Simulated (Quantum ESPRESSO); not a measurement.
# E(M) of BaVO3, part 2 of 2

Aim: the energy of BaVO3 as a function of the total spin moment of its primitive cell.

Quantum ESPRESSO 7.5; PBE; plane waves with GBRV 1.5 PBE potentials, no spin-orbit coupling.

So far, absolute magnetization (μB): step 2 (No moment imposed) 0.58; step 4 (moment fixed at 0.137 μB) 0.16.

### Step 5. Moment fixed at 0.275 μB

Contents of pw.py:

```python
from ase import Atoms
from ase.calculators.espresso import Espresso, EspressoProfile

atoms = Atoms(['Ba', 'V', 'O', 'O', 'O'],
    cell=[[3.982485, 0.0, 0.0],
         [0.0, 3.982485, 0.0],
         [0.0, 0.0, 3.982485]],
    scaled_positions=[[0.0, 0.0, 0.0],
         [0.5, 0.5, 0.5],
         [0.5, 0.0, 0.5],
         [0.0, 0.5, 0.5],
         [0.5, 0.5, 0.0]],
    pbc=True,
    magmoms=[0.0, 0.275, 0.0, 0.0, 0.0])
input_data = {
    'control': {'calculation': 'scf', 'prefix': 'pwscf', 'outdir': './tmp', 'disk_io': 'nowf'},
    'system': {'ecutwfc': 40.0, 'ecutrho': 280.0, 'nbnd': 30, 'occupations': 'smearing', 'smearing': 'fd', 'degauss': 0.00367493, 'nspin': 2, 'tot_magnetization': 0.275},
    'electrons': {'conv_thr': 1e-08, 'electron_maxstep': 150, 'mixing_beta': 0.3},
}
atoms.calc = Espresso(
    profile=EspressoProfile(command='mpirun -n 2 pw.x -nk 2', pseudo_dir='pseudo'),
    pseudopotentials={'O': 'o_pbe_v1.2.uspp.F.UPF', 'Ba': 'ba_pbe_v1.uspp.F.UPF', 'V': 'v_pbe_v1.4.uspp.F.UPF'},
    input_data=input_data,
    kpts=(6, 6, 6),
    koffset=(0, 0, 0))
atoms.get_potential_energy()
energy = atoms.calc.results['free_energy']
print(f'free energy: {energy:.6f} eV')
print('site moments (muB):', atoms.get_magnetic_moments().round(3))
```

Run with:

```console
$ OMP_NUM_THREADS=1 python3 pw.py > pw.log
```

The program printed:

```text
     [... lines left out ...]
free energy: -4255.711084 eV
site moments (muB): [ 0.     0.228 -0.007 -0.007 -0.007]
--- espresso.pwo ---
Program PWSCF v.7.5 starts
     [... lines left out ...]
     number of atoms/cell      =            5
     [... lines left out ...]
     number of electrons       =        41.00 (up:  20.64, down:  20.36)
     number of Kohn-Sham states=           30
     kinetic-energy cutoff     =      40.0000  Ry
     charge density cutoff     =     280.0000  Ry
     scf convergence threshold =      1.0E-08
     [... lines left out ...]
     48 Sym. Ops., with inversion, found
     [... lines left out ...]
     number of k points=    20  Fermi-Dirac smearing, width (Ry)=  0.0037
     [... lines left out ...]
     iteration # 15     ecut=    40.00 Ry     beta= 0.30
     [... lines left out ...]
     Magnetic moment per site  (integrated on atomic sphere of radius R)
     atom   1 (R=0.292)  charge=  6.8445  magn=  0.0001
     atom   2 (R=0.206)  charge=  9.6916  magn=  0.2282
     atom   3 (R=0.206)  charge=  5.4450  magn= -0.0069
     atom   4 (R=0.206)  charge=  5.4450  magn= -0.0069
     atom   5 (R=0.206)  charge=  5.4450  magn= -0.0069
     [... lines left out ...]
     the spin up/dw Fermi energies are    12.1592   12.1991 ev
!    total energy              =    -312.78902282 Ry
     estimated scf accuracy    <          3.9E-11 Ry
     smearing contrib. (-TS)   =      -0.00142323 Ry
     [... lines left out ...]
     total magnetization       =     0.27 Bohr mag/cell
     absolute magnetization    =     0.32 Bohr mag/cell
     convergence has been achieved in  15 iterations
```

Elapsed: 15 s, on 2 MPI ranks of AMD EPYC 9R45, shared host; peak memory 0.5 GiB.

Numbers from this step:

```yaml
magnetization: 0.275 μB
absolute_magnetization: 0.321 μB
half_the_difference_of_the_two_fermi_energies: -20 meV
largest_moment: 0.2282 μB
```

### Step 6. What a mistake does

As a test, an input with a fault in it is run.

Contents of pw.in:

```
&CONTROL
  calculation = 'scf'
  prefix = 'pwscf'
  outdir = './tmp'
  pseudo_dir = './pseudo'
  disk_io = 'nowf'
/
&SYSTEM
  ibrav = 0
  nat = 5
  ntyp = 3
  encut = 500
  ecutwfc = 40
  ecutrho = 280
  nbnd = 31
  occupations = 'smearing'
  smearing = 'fd'
  degauss = 0.00367493
  nspin = 2
  starting_magnetization(1) = 0
  starting_magnetization(2) = 0.1538
  starting_magnetization(3) = 0
/
&ELECTRONS
  conv_thr = 1d-08
  electron_maxstep = 50
  mixing_beta = 0.3
/
ATOMIC_SPECIES
Ba    137.3270 ba_pbe_v1.uspp.F.UPF
V      50.9415 v_pbe_v1.4.uspp.F.UPF
O      15.9990 o_pbe_v1.2.uspp.F.UPF
CELL_PARAMETERS angstrom
   3.9824850000    0.0000000000    0.0000000000
   0.0000000000    3.9824850000    0.0000000000
   0.0000000000    0.0000000000    3.9824850000
ATOMIC_POSITIONS crystal
Ba      0.0000000000    0.0000000000    0.0000000000
V       0.5000000000    0.5000000000    0.5000000000
O       0.5000000000    0.0000000000    0.5000000000
O       0.0000000000    0.5000000000    0.5000000000
O       0.5000000000    0.5000000000    0.0000000000
K_POINTS automatic
6 6 6 0 0 0
```

Run with:

```console
$ OMP_NUM_THREADS=1 mpirun -n 2 pw.x -nk 2 -in pw.in > pw.out
```

The program printed:

```text
     [... lines left out ...]
Program PWSCF v.7.5 starts
     Error in routine  read_namelists (1):
      bad line in namelist &system: "  encut = 500" (error could be in the previous line)
 %%%%%%%%%%%%%%%%%%%%%%%%%%%%%%%%%%%%%%%%%%%%%%%%%%%%%%%%%%%%%%%%%%%%%%%%%%%%%%
     stopping ...
```

The job ended after 0.59 s (2 MPI ranks; peak memory 0.05 GiB).

The input was rejected at the start.

The program's message: “read_namelists (1): bad line in namelist &system: " encut = 500" (error could be in the previous line)”

The fault put into the input: a keyword of another program.

### Step 7. The curve

The runs not shown differ in the target, the start and the number of states alone. The point at 0.50 μB is the free run, entered with slope zero.

The energy over the lowest by total spin moment:

```csv
total spin moment (μB a cell),energy over the lowest (meV a cell)
0.000,8.49
0.137,7.78
0.275,5.84
0.412,2.13
0.498,0
0.549,1.09
0.686,5.66
0.824,9.63
0.961,25.9
1.098,123
```

The dE/dM by total spin moment:

```csv
total spin moment (μB a cell),dE/dM (meV/μB)
0.000,0.0479
0.137,-9.59
0.275,-20.0
0.412,-32.2
0.498,0
0.549,32.9
0.686,28.4
0.824,52.3
0.961,146
1.098,962
```

The largest site moment by total spin moment:

```csv
total spin moment (μB a cell),largest site moment (μB)
0.000,2.9e-5
0.137,0.114
0.275,0.228
0.412,0.342
0.498,0.413
0.549,0.455
0.686,0.566
0.824,0.678
0.961,0.793
1.098,0.853
```

### Step 8. What came out

| Property | Result |
| --- | --- |
| moment of the free run | 0.50 μB a cell |
| energy at zero total moment | 8.49 meV a cell over the lowest |
| ΔE/ΔM² from the lowest point to 0.69 and to 0.28 μB | 161 and 117 meV/μB² |

**Reading.** At zero total moment the site moments vanish, so the 8.5 meV a cell is the energy of forming them. The points show one minimum alone. The cell holds one seeded atom, so opposed orders, which may lie lower, cannot form in it. No Hubbard term acts here. In such compounds local and semilocal functionals without one often delocalise the d electrons, and can shrink or lose moments and miss the size, sign and order of the couplings. The smearing term is large for its width, so states at the Fermi level are partly filled: at this level the cell is a metal or has a gap of a few widths at most.

[Logs and program files are shortened in this print: banners, set-up blocks, solver, clock and traceback lines can be left out without a mark of their own.]

[Logs are printed without paths, hosts, clocks, repeated set-up lines and the standing remarks that a program may print on its own settings, such as how far it seeks lower states.]

[Hosts, paths, dates, database ids (printed as entryN), source tags and the programs' standing remarks are cut or masked in the printed files.]

[Where a cell is said to come from a database of computed structures, the database is the Materials Project.]
